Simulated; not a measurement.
# EuZn: which magnetic order is lowest

A self-consistent run ends on one state, which hangs on the start. Several orders of EuZn are therefore started and their energies compared.

Calculated with an electronic-structure code; LDA with U = 7.8 eV on Eu f; plane-wave spin-polarised DFT, collinear, default PAW files, self-consistent single point.

In doubt: couplings from runs with rigid moments are approximate, which bears on exchange couplings and what follows from them.

## 1. The structure

It takes space group Pm-3m (No. 221, cubic). The conventional cell has a = 3.808 Å, b = 3.808 Å, c = 3.808 Å, α = 90.00°, β = 90.00°, γ = 90.00°. Nearest to Eu lie 8 Zn at 3.30 Å. Nearest to Zn lie 8 Eu at 3.30 Å. Farther neighbours are not listed.

Structure file:

```cif
data_structure
_symmetry_space_group_name_H-M 'Pm-3m'
_symmetry_Int_Tables_number 221
_cell_length_a 3.8080
_cell_length_b 3.8080
_cell_length_c 3.8080
_cell_angle_alpha 90.000
_cell_angle_beta 90.000
_cell_angle_gamma 90.000
_cell_volume 55.22
loop_
_atom_site_label
_atom_site_type_symbol
_atom_site_symmetry_multiplicity
_atom_site_Wyckoff_symbol
_atom_site_fract_x
_atom_site_fract_y
_atom_site_fract_z
_atom_site_occupancy
Eu1 Eu 1 a 0.00000 0.00000 0.00000 1
Zn1 Zn 1 b 0.50000 0.50000 0.50000 1
```

## 2. Run 1 (ferro +)

A self-consistent run from these starting moments shows which magnetic state they lead to.

All moments start parallel, the simplest order.

File input.yaml:

```yaml
crystal:
  lattice:
    - [3.808, 0.0, 0.0]
    - [0.0, 3.808, 0.0]
    - [0.0, 0.0, 3.808]
  atoms:
    - { symbol: Eu, position: [0.0, 0.0, 0.0], spin: 7.0 }
    - { symbol: Zn, position: [0.5, 0.5, 0.5] }
magnetization:
  spin_polarized: true
kpoints:
  mp_grid: { grid: [12, 12, 12] }
hamiltonian:
  xc: lda
  hubbard: { sites: [{ species: Eu, l: f, u_eff: 7.8 }] }
scf:
  occupations: { method: fermi_dirac, width: 0.1 }
checkpoint:
  write: ground.run
  compress: false
  write_wavefunctions: false
  write_every: 100000
```

Run with:

```console
dft run input.yaml --threads 2 --pin off --max-ram 5120MiB --backend cpu --events-out ev --progress --plain --runs-dir out
```

Numbers of over 12 decimals in the logs are rounded to 6 here.

What it wrote:

```text
Eu: projections on atomic orbitals take those of the free atom [Kr 4d10] 4f7 5s2 5p6 5d0 6s2, of charge +0.00 (hamiltonian.pseudopotentials.projection_atoms); the dataset's partial waves leave at most 1.0e-3 of an orbital's norm unspanned inside its sphere
Zn: projections on atomic orbitals take those of the free atom [Ar] 3d10 4s2, of charge +0.00 (hamiltonian.pseudopotentials.projection_atoms); the dataset's partial waves leave at most 6.8e-7 of an orbital's norm unspanned inside its sphere
Engine: dft, aarch64-unknown-linux-gnu
Pseudopotentials: kind: paw
Pseudopotential: Eu, paw, valence charge 17, recommended cutoff 420 eV (normal), Eu.paw
Pseudopotential: Zn, paw, valence charge 12, recommended cutoff 420 eV (normal), Zn.paw
Functional definition: SPW92
  exchange = slater_x
  correlation = pw_c
Crystal: 2 atoms, lattice volume = 55.219 Å³
Basis set: ecut = 420 eV, 1045 PW (Γ)
Bands: 25, of which v1, the nominal top of the filled ones, is band 15 counted from 1 (14 counted from 0)
Symmetry: 48 space group operations
Space group: Pm-3m (ITA 221), of the structure as read, at distance tolerance 3.8e-5 Å
Magnetic group: BNS 221.92 (UNI 1594), of the structure as read, at distance tolerance 3.8e-5 Å
k-points: 84 of 1728
Non-local potential: Eu, projectors of the file, l = 0: 3, l = 1: 2, l = 2: 2, l = 3: 3
Non-local potential: Zn, projectors of the file, l = 0: 2, l = 1: 2, l = 2: 3, l = 3: 1
PAW form: soft (Blöchl's): semilocal exchange-correlation on the pseudo side does not see the compensation charge
PAW frozen core: Eu, regenerated for the run's functional, and the local potential with it (the file was generated under x = pbe(κ = 0.804, μ = 0.219515), c = pbe(β = 0.066725))
PAW frozen core: Zn, regenerated for the run's functional, and the local potential with it (the file was generated under x = pbe(κ = 0.804, μ = 0.219515), c = pbe(β = 0.066725))
PAW one-centre angular grid: Eu, 590 points (default); XC on 64 Gauss nodes
PAW one-centre angular grid: Zn, 590 points (default); XC on 64 Gauss nodes
Initial density: superposition of atomic densities (chi_scale 0.1, normalization cell)
Initial wavefunctions: pseudopotential atomic-orbital guess
Functional: x = slater, c = lda
SCF iter   1: F=—  HF=-11810.565116 eV  |F-HF|=—  |Δ(HF+E_count)|=         —  Δρ=6.09e-2 (↑6.09e-2 ↓3.56e-2)  dr2=2.83e0  dr2_m=5.74e-1  M=7.162 μB ∫|m|=7.163 μB  β_m=0.30  ethr=3.10e-3  ⟨swp⟩=5.8  Hψ=19973  notcnv=0  defer=53
preconditioner: auto → Kerker (q_TF=auto, 2.451 Å⁻¹)  [metal: Δε(μ)=0.004 eV  Ē_g=13.082 eV  σ=0.100 eV  W_gap=0.01  n_scr=18 (ndim 8)  ℏωp=26.0 eV  f_vac=0.000  D(μ)=1.40/eV (n_scr^D=6)]
spin=Collinear: Kerker preconditioning applied to the charge; magnetization (m = ρ↑ − ρ↓) channel mixes plain (no charge-response kernel on spin).
SCF iter   2: F=—  HF=-11810.993885 eV  |F-HF|=—  |Δ(HF+E_count)|=   4.29e-1  Δρ=3.60e-2 (↑3.60e-2 ↓2.20e-2)  dr2=9.92e-1  dr2_m=2.38e-1  M=7.177 μB ∫|m|=7.179 μB  β_m=0.44  ethr=3.10e-3  ⟨swp⟩=3.2  Hψ=10014  notcnv=0
SCF iter   3: F=—  HF=-11811.868120 eV  |F-HF|=—  |Δ(HF+E_count)|=   8.74e-1  Δρ=1.55e-2 (↑1.55e-2 ↓9.07e-3)  dr2=2.92e-1  dr2_m=3.34e-2  M=7.222 μB ∫|m|=7.225 μB  β_m=0.59  ethr=3.10e-3  ⟨swp⟩=2.9  Hψ=8664  notcnv=0
SCF iter   4: F=—  HF=-11812.020404 eV  |F-HF|=—  |Δ(HF+E_count)|=   1.52e-1  Δρ=5.55e-3 (↑5.36e-3 ↓5.55e-3)  dr2=4.22e-2  dr2_m=4.60e-4  M=7.249 μB ∫|m|=7.251 μB  β_m=0.53  ethr=1.01e-3  ⟨swp⟩=3.6  Hψ=10145  notcnv=0
SCF iter   5: F=—  HF=-11812.003243 eV  |F-HF|=—  |Δ(HF+E_count)|=   1.72e-2  Δρ=2.47e-3 (↑2.47e-3 ↓2.10e-3)  dr2=7.52e-3  dr2_m=1.02e-3  M=7.245 μB ∫|m|=7.248 μB  β_m=0.74  ethr=1.46e-4  ⟨swp⟩=2.0  Hψ=9033  notcnv=0
SCF iter   6: F=—  HF=-11812.011823 eV  |F-HF|=—  |Δ(HF+E_count)|=   8.58e-3  Δρ=6.66e-4 (↑6.17e-4 ↓6.66e-4)  dr2=1.26e-3  dr2_m=1.41e-5  M=7.239 μB ∫|m|=7.241 μB  β_m=0.87  ethr=2.59e-5  ⟨swp⟩=2.0  Hψ=5642  notcnv=0
SCF iter   7: F=—  HF=-11812.011945 eV  |F-HF|=—  |Δ(HF+E_count)|=   1.21e-4  Δρ=2.31e-4 (↑2.31e-4 ↓1.20e-4)  dr2=3.69e-5  dr2_m=4.46e-6  M=7.237 μB ∫|m|=7.240 μB  β_m=0.94  ethr=4.35e-6  ⟨swp⟩=2.7  Hψ=6521  notcnv=0
SCF iter   8: F=—  HF=-11812.011948 eV  |F-HF|=—  |Δ(HF+E_count)|=   2.92e-6  Δρ=3.28e-5 (↑3.28e-5 ↓2.05e-5)  dr2=1.54e-6  dr2_m=7.35e-8  M=7.238 μB ∫|m|=7.240 μB  β_m=0.94  ethr=1.27e-7  ⟨swp⟩=2.0  Hψ=6275  notcnv=0
Initial density: handed on by an earlier stage of this run
iter 1 solved again at ethr=5.90e-9 eV; its pass at ethr=3.45e-6 eV (dr2=1.71e-6 eV) is discarded
SCF iter   1: F=—  HF=-11812.011950 eV  |F-HF|=—  |Δ(HF+E_count)|=         —  Δρ=2.95e-5 (↑2.95e-5 ↓2.06e-5)  dr2=9.51e-7  dr2_m=6.98e-8  M=7.237 μB ∫|m|=7.240 μB  ethr=5.90e-9  ⟨swp⟩=2.3  Hψ=33465  notcnv=0
iteration 1: the SCF starts in the orbital order of the open f shells that the search before it chose, by its bands or by converging an SCF in each of two, with that order's moments; no other order was found more than 0.2 meV higher (one found slightly lower counts as degenerate)
preconditioner: auto → Kerker (q_TF=auto, 2.451 Å⁻¹)  [metal: Δε(μ)=0.027 eV  Ē_g=13.776 eV  σ=0.100 eV  W_gap=0.07  n_scr=18 (ndim 8)  ℏωp=26.0 eV  f_vac=0.000  D(μ)=1.26/eV (n_scr^D=6)]
spin=Collinear: Kerker preconditioning applied to the charge; magnetization (m = ρ↑ − ρ↓) channel mixes plain (no charge-response kernel on spin).
SCF iter   2: F=—  HF=-11812.011952 eV  |F-HF|=—  |Δ(HF+E_count)|=   1.90e-6  Δρ=4.68e-5 (↑4.68e-5 ↓4.58e-5)  dr2=3.16e-6  dr2_m=1.34e-8  M=7.237 μB ∫|m|=7.240 μB  β_m=0.30  ethr=3.28e-9  ⟨swp⟩=2.1  Hψ=6701  notcnv=0
SCF iter   3: F=—  HF=-11812.011951 eV  |F-HF|=—  |Δ(HF+E_count)|=   1.17e-6  Δρ=1.33e-5 (↑1.32e-5 ↓1.33e-5)  dr2=4.31e-7  dr2_m=9.91e-10  M=7.237 μB ∫|m|=7.240 μB  β_m=0.34  ethr=3.28e-9  ⟨swp⟩=2.3  Hψ=5895  notcnv=0
SCF iter   4: F=—  HF=-11812.011951 eV  |F-HF|=—  |Δ(HF+E_count)|=   9.69e-8  Δρ=5.78e-6 (↑5.69e-6 ↓5.78e-6)  dr2=1.35e-7  dr2_m=5.50e-10  M=7.237 μB ∫|m|=7.240 μB  β_m=0.60  ethr=1.49e-9  ⟨swp⟩=2.1  Hψ=5178  notcnv=0
SCF iter   5: F=-11812.011951 eV  HF=-11812.011951 eV  |F-HF|=4.71e-9  |Δ(HF+E_count)|=   6.78e-8  Δρ=2.39e-6 (↑2.39e-6 ↓1.83e-6)  dr2=7.50e-9  dr2_m=3.25e-10  M=7.237 μB ∫|m|=7.240 μB  ethr=3.45e-10  ⟨swp⟩=3.9  Hψ=10365  notcnv=0
SCF 1 converged in 5 iterations: F = -11812.011951 eV  dr2 = 7.50e-9
  greatest PAW one-centre occupation: 1.001 electrons in one spin orbital (limit 2), on the Eu atom at site 0 (counted from 0), in its partial waves of l = 0
SCF converged after 13 iterations (8 of them in the search for the orbital order of the open f shells)
Magnetization: 7.2374 μB (18.1187 up, 10.8813 down)
Absolute magnetization: 7.2413 μB (∫|ρ↑−ρ↓|, with the PAW one-centre terms)
Spin contamination: 0.0131 ħ² per cell (⟨S²⟩ above its minimum at these occupations)
Per-site moments (μB) at R_I (Å): [(6.962498, 1.360353), (0.048701, 1.360353)]
Free energy (F): -11812.011951 eV
Harris-Foulkes:  -11812.011951 eV  (|F-HF|=4.71e-9)
Internal energy: -11811.969638 eV  (E = F + TS)
E sigma→0 (E₀):  -11811.990795 eV
Entropy (-TS):   -0.042313 eV (-21.156 meV/atom)
Fermi energy:    9.351714 eV
--- Per-component energies (eV) ---
  E_band       = -18.671948
  E_kinetic    = 480.354637
  E_local      = -3704.498508  (includes V_loc(G=0)·N_el)
  E_nonlocal   = 1100.376126
  E_hartree    = 1505.478217
  E_xc         = -309.163924
  E_vxc        = -253.246219  (∫ρ·V_xc dr)
  E_hubbard    = 0.107163  (on-site DFT+U / exact-exchange correction)
  E_vhub       = -27.021237  (the Hubbard potential's part of the band-sum identity)
  E_paw        = -7945.862862  (= ΣΔE_a)
  E_vpaw       = -625.592316  (= ΣTr[D̂ρ^β])
  E_aug_tail   = -0.000324  (compensation charges beyond the density's cutoff)
  E_ewald      = -2941.452194
  E_core_change = 2.692030  (= ΣΔE_core)
  E_smearing   = -0.042313  (= −TS)
  E_closure    = -0.000000  (closes the sum)
  Σ components = -11812.011951   (vs F -11812.011951, Δ=0.00e0)
--- Band table (eV; the first three rows and the last of 168) ---
  k-point 0 ↑: bands = [... 11 lower, 6.2029, 6.2029, 6.2160, 6.2160, 6.2160, 6.3216, 9.8696, 9.8696, ... 6 higher]
  k-point 1 ↑: bands = [... 11 lower, 6.2096, 6.2096, 6.2114, 6.2207, 6.2207, 6.3209, 9.8347, 9.9013, ... 6 higher]
  k-point 2 ↑: bands = [... 11 lower, 6.1989, 6.2199, 6.2199, 6.2415, 6.2415, 6.3190, 9.5895, 9.9906, ... 6 higher]
  k-point 83 ↓: bands = [... 11 lower, 8.3999, 8.3999, 15.3557, 15.3557, 15.3557, 17.2701, 17.2701, 18.5496, ... 6 higher]
Occupation matrices written to <dir>
```

Run time: 15 s. Hardware: 2 threads of Arm Neoverse V2, shared host; peak memory 0.51 GiB; 28 s of CPU time.

The column dr2 measures how far the density is from self-consistency, as an energy; F and HF (Harris–Foulkes) agree once it is small.

Site moment by atom:

| atom | site moment (μB) |
| --- | --- |
| Eu1 | 6.96 |
| Zn2 | 0.05 |

The run ends ferromagnetic, with moments up to 6.96 μB.

## 3. Start 2: antiferro q=(0,1/2,1/2) +−

Wavevectors q are in fractions of the reciprocal vectors of the first cell as typed.

Now an order with opposed moments, at the same cutoff and smearing.

The cell is doubled to 4 atoms to hold this order.

input.yaml, the sections that differ from step 2:

```yaml
crystal:
  lattice:
    - [3.808, 0.0, 0.0]
    - [0.0, 7.616, 0.0]
    - [0.0, 3.808, 3.808]
  atoms:
    - { symbol: Eu, position: [0.0, 0.0, 0.0], spin: 7.0 }
    - { symbol: Eu, position: [0.0, 0.5, 0.0], spin: -7.0 }
    - { symbol: Zn, position: [0.5, 0.0, 0.5] }
    - { symbol: Zn, position: [0.5, 0.5, 0.5] }
kpoints:
  mp_grid: { grid: [12, 6, 12] }
# magnetization, hamiltonian, scf, checkpoint: as in step 2
```

What it wrote:

```text
[...]
Crystal: 4 atoms, lattice volume = 110.439 Å³
Basis set: ecut = 420 eV, 2101 PW (Γ)
Bands: 45, of which v1, the nominal top of the filled ones, is band 29 counted from 1 (28 counted from 0)
Symmetry: 16 space group operations
[...]
k-points: 112 of 864
[...]
Starting magnetic order: antiferromagnet; a translation exchanges its spin sublattices: spin-degenerate at every k-point
[...]
SCF iter   1: F=—  HF=-23620.931672 eV  |F-HF|=—  |Δ(HF+E_count)|=         —  Δρ=5.04e-2 (↑5.04e-2 ↓5.04e-2)  dr2=5.85e0  dr2_m=1.16e0  M=-0.000 μB ∫|m|=14.354 μB  β_m=0.30  ethr=3.10e-3  ⟨swp⟩=5.9  Hψ=42476  notcnv=0  defer=88
[...]
SCF iter   5: F=-23624.039742 eV  HF=-23624.039742 eV  |F-HF|=3.96e-8  |Δ(HF+E_count)|=   6.89e-8  Δρ=2.78e-6 (↑2.75e-6 ↓2.78e-6)  dr2=2.35e-8  dr2_m=3.39e-10  M=0.000 μB ∫|m|=14.487 μB  ethr=1.72e-10  ⟨swp⟩=8.8  Hψ=36069  notcnv=0
SCF 1 converged in 5 iterations: F = -23624.039742 eV  dr2 = 2.35e-8
[...]
SCF converged after 13 iterations (8 of them in the search for the orbital order of the open f shells)
Magnetization: 0.0000 μB (29.0000 up, 29.0000 down)
Absolute magnetization: 14.4906 μB (∫|ρ↑−ρ↓|, with the PAW one-centre terms)
[...]
Per-site moments (μB) at R_I (Å): [(6.975442, 1.360353), (-6.975439, 1.360353), (1.337854676437298e-7, 1.360353), (1.3378546765669435e-7, 1.360353)]
Free energy (F): -23624.039742 eV
[...]
Internal energy: -23623.955252 eV  (E = F + TS)
E sigma→0 (E₀):  -23623.997497 eV
Entropy (-TS):   -0.084490 eV (-21.122 meV/atom)
Fermi energy:    9.316454 eV
[...]
--- Band table (eV; the first three rows and the last of 224) ---
  k-point 0 ↑: bands = [... 25 lower, 6.2688, 6.2692, 9.8691, 9.8691, 9.9125, 10.1881, 10.5445, 12.9601, ... 12 higher]
  k-point 1 ↑: bands = [... 25 lower, 6.2691, 6.2714, 9.2224, 9.9401, 10.1258, 10.1889, 10.8757, 12.7811, ... 12 higher]
  k-point 2 ↑: bands = [... 25 lower, 6.2692, 6.2783, 8.4812, 9.8646, 10.1474, 10.2912, 11.2545, 12.3930, ... 12 higher]
  k-point 111 ↓: bands = [... 25 lower, 6.2998, 6.4850, 8.3304, 8.4898, 9.2084, 9.7385, 11.8807, 12.1478, ... 12 higher]
Occupation matrices written to <dir>
```

Elapsed: 78 s, on 2 threads; peak memory 1.1 GiB; 2.6 min of CPU time.

Site moment by atom:

| atom | site moment (μB) |
| --- | --- |
| Eu1 | 6.98 |
| Eu2 | -6.98 |
| Zn3 | 0.00 |
| Zn4 | 0.00 |

The run ends antiferromagnetic, with moments up to 6.98 μB, 3.96 meV an atom below the first run in free energy.

## 4. Start 3: antiferro q=(0,0,1/2) +−

The density is converged from the given moments; the state reached depends on that start.

This order needs a doubled cell of 4 atoms.

This run holds the same structure in another cell (b 7.616 → 3.808 Å, c 5.385 → 7.616 Å, α 45.0 → 90.0°).

input.yaml, the sections that differ from step 3:

```yaml
crystal:
  lattice:
    - [3.808, 0.0, 0.0]
    - [0.0, 3.808, 0.0]
    - [0.0, 0.0, 7.616]
  atoms:
    - { symbol: Eu, position: [0.0, 0.0, 0.0], spin: 7.0 }
    - { symbol: Eu, position: [0.0, 0.0, 0.5], spin: -7.0 }
    - { symbol: Zn, position: [0.5, 0.5, 0.25] }
    - { symbol: Zn, position: [0.5, 0.5, 0.75] }
kpoints:
  mp_grid: { grid: [12, 12, 6] }
# magnetization, hamiltonian, scf, checkpoint: as in step 3
```

What it wrote:

```text
[...]
Crystal: 4 atoms, lattice volume = 110.439 Å³
Basis set: ecut = 420 eV, 2153 PW (Γ)
Bands: 45, of which v1, the nominal top of the filled ones, is band 29 counted from 1 (28 counted from 0)
[... 1 set-up line as in the run before ...]
[...]
k-points: 112 of 864
[...]
k-point 1 ↑: bands = [... 25 lower, 6.2785, 6.3138, 7.3524, 10.0574, 10.1551, 10.9567, 11.4701, 11.4701, ... 12 higher]
  k-point 2 ↑: bands = [... 25 lower, 6.2781, 6.3138, 8.2606, 9.8758, 10.0953, 10.8909, 11.7175, 11.7175, ... 12 higher]
  k-point 111 ↓: bands = [... 25 lower, 6.3284, 6.7427, 8.7793, 8.7793, 8.9861, 8.9861, 11.2658, 11.5761, ... 12 higher]
Occupation matrices written to <dir>
[key lines of the parts left out:]
SCF converged after 13 iterations (8 of them in the search for the orbital order of the open f shells)
Magnetization: 0.0000 μB (29.0000 up, 29.0000 down)
Free energy (F): -23624.015824 eV
Fermi energy:    9.328702 eV
```

The job ended after 76 s (2 threads; peak memory 1.1 GiB).

Site moment by atom:

| atom | site moment (μB) |
| --- | --- |
| Eu1 | 6.95 |
| Eu2 | -6.95 |
| Zn3 | 0.00 |
| Zn4 | 0.00 |

The run ends antiferromagnetic, with moments up to 6.95 μB, 2.02 meV an atom above the first run in free energy.

## 5. Run 4 (antiferro q=(1/2,1/2,1/2) +−)

This order needs a doubled cell of 4 atoms.

This run holds the same structure in another cell (a 3.808 → 7.616 Å, b 3.808 → 5.385 Å, c 7.616 → 5.385 Å, α 90.0 → 60.0°, β 90.0 → 45.0°, γ 90.0 → 45.0°).

input.yaml, the sections that differ from step 4:

```yaml
crystal:
  lattice:
    - [7.616, 0.0, 0.0]
    - [3.808, 3.808, 0.0]
    - [3.808, 0.0, 3.808]
  atoms:
    - { symbol: Eu, position: [0.0, 0.0, 0.0], spin: 7.0 }
    - { symbol: Eu, position: [0.5, 0.0, 0.0], spin: -7.0 }
    - { symbol: Zn, position: [0.75, 0.5, 0.5] }
    - { symbol: Zn, position: [0.25, 0.5, 0.5] }
kpoints:
  mp_grid: { grid: [6, 12, 12] }
# magnetization, hamiltonian, scf, checkpoint: as in step 4
```

What it wrote:

```text
[...]
Crystal: 4 atoms, lattice volume = 110.439 Å³
Basis set: ecut = 420 eV, 2109 PW (Γ)
Bands: 45, of which v1, the nominal top of the filled ones, is band 29 counted from 1 (28 counted from 0)
[... 1 set-up line as in the run before ...]
[...]
k-points: 44 of 864
[...]
k-point 0 ↑: bands = [... 25 lower, 6.2747, 8.1871, 8.1871, 8.1871, 8.4368, 10.1913, 10.1913, 13.8097, ... 12 higher]
  k-point 1 ↑: bands = [... 25 lower, 6.2730, 7.5533, 8.2723, 8.2723, 9.2249, 10.1473, 10.2243, 13.3935, ... 12 higher]
  k-point 2 ↑: bands = [... 25 lower, 6.2683, 6.9750, 8.5157, 8.5157, 9.8636, 10.2671, 10.3180, 12.7352, ... 12 higher]
  k-point 43 ↓: bands = [... 25 lower, 6.2750, 6.2767, 9.6785, 9.6785, 9.9183, 9.9183, 10.3349, 10.7600, ... 12 higher]
Occupation matrices written to <dir>
[key lines of the parts left out:]
SCF converged after 13 iterations (8 of them in the search for the orbital order of the open f shells)
Magnetization: 0.0000 μB (29.0000 up, 29.0000 down)
Free energy (F): -23624.001492 eV
Fermi energy:    9.326302 eV
```

Elapsed: 31 s, on 2 threads; peak memory 0.73 GiB; 60 s of CPU time.

The run ends antiferromagnetic, with moments up to 6.94 μB, 5.60 meV an atom above the first run in free energy.

## 6. Energies of the orders

Lowest of the starts tried; no proof of the ground state. Ranking, by row:

```csv
typed order,final state,order kept,energy over the lowest (meV an atom),energy (meV a magnetic atom),largest moment (μB),net moment (μB a cell),atoms
"antiferro q=(0,1/2,1/2) +-",antiferromagnetic,yes,0,0,6.975,0,4
ferro +,ferromagnetic,yes,3.96,7.92,6.963,7.237,2
"antiferro q=(0,0,1/2) +-",antiferromagnetic,yes,5.98,11.96,6.953,0,4
"antiferro q=(1/2,1/2,1/2) +-",antiferromagnetic,yes,9.562,19.12,6.937,0,4
```

## 7. Do the couplings give these energies?

Couplings from a run on the lowest state (rigid moments), the nearest shells, then any above a tenth of the largest J:

| pair | distance (Å) | mean J (meV) | range within the shell (meV) |
| --- | --- | --- | --- |
| Eu–Eu | 3.81 | 0.0975 | 0.97 |
| Eu–Eu | 5.39 | -0.221 | 0.098 |
| Eu–Eu | 6.60 | 0.481 | 0 |
| Eu–Eu | 7.62 | 0.151 | 0.020 |
| Eu–Eu | 8.51 | -0.00763 | 0.0090 |
| Eu–Eu | 9.33 | -0.0743 | 0 |

With E = −Σ J e·e over ordered pairs, summed pair by pair out to 10.77 Å, the orders cost (meV a magnetic atom):

```
                 typed order  self-consistent  from the couplings
  antiferro q=(0,1/2,1/2) +-              0.0                 0.0
                     ferro +              7.9                 8.6
    antiferro q=(0,0,1/2) +-             12.0                 9.6
antiferro q=(1/2,1/2,1/2) +-             19.1                17.1
```

## 8. Results

```json
{"lowest state found": "antiferromagnetic (typed antiferro q=(0,1/2,1/2) +−)", "largest site moment in that state": "6.98 μB", "net moment a cell in that state": "0 μB", "next state": "ferromagnetic, 7.92 meV a magnetic atom higher"}
```

**Reading.** Of the runs that finished, the antiferromagnetic state from the start «antiferro q=(0,1/2,1/2) +−» lies lowest, with moments up to 6.98 μB, 7.9 meV a magnetic atom below the next, a ferromagnetic state. The moments on Eu change by no more than 1 % between the orders, so they keep their size. The couplings rank the orders as the self-consistent runs do; the largest miss is 2.36 meV, on an order at 12.0 meV.

**Limits.** Only free energies at a smearing of 0.1 eV are compared; with states at the Fermi level the differences shift at zero width. Only 4 distinct collinear end states were compared; further patterns, canted and longer-period orders are not in the ranking. The cell is a database entry; whether it is the phase that this substance takes at low temperature was not checked, so the results belong to this structure alone. The 4f shell is half filled, so it carries no orbital moment to first order.

[Logs and program files are shortened in this print: banners, set-up blocks, solver, clock and traceback lines can be left out without a mark of their own.]

[Logs are printed without paths, hosts, clocks, repeated set-up lines and the standing remarks that a program may print on its own settings, such as how far it seeks lower states.]

[Hosts, paths, dates, database ids (printed as entryN), source tags and the programs' standing remarks are cut or masked in the printed files.]

[Where a cell is said to come from a database of computed structures, the database is the Materials Project.]
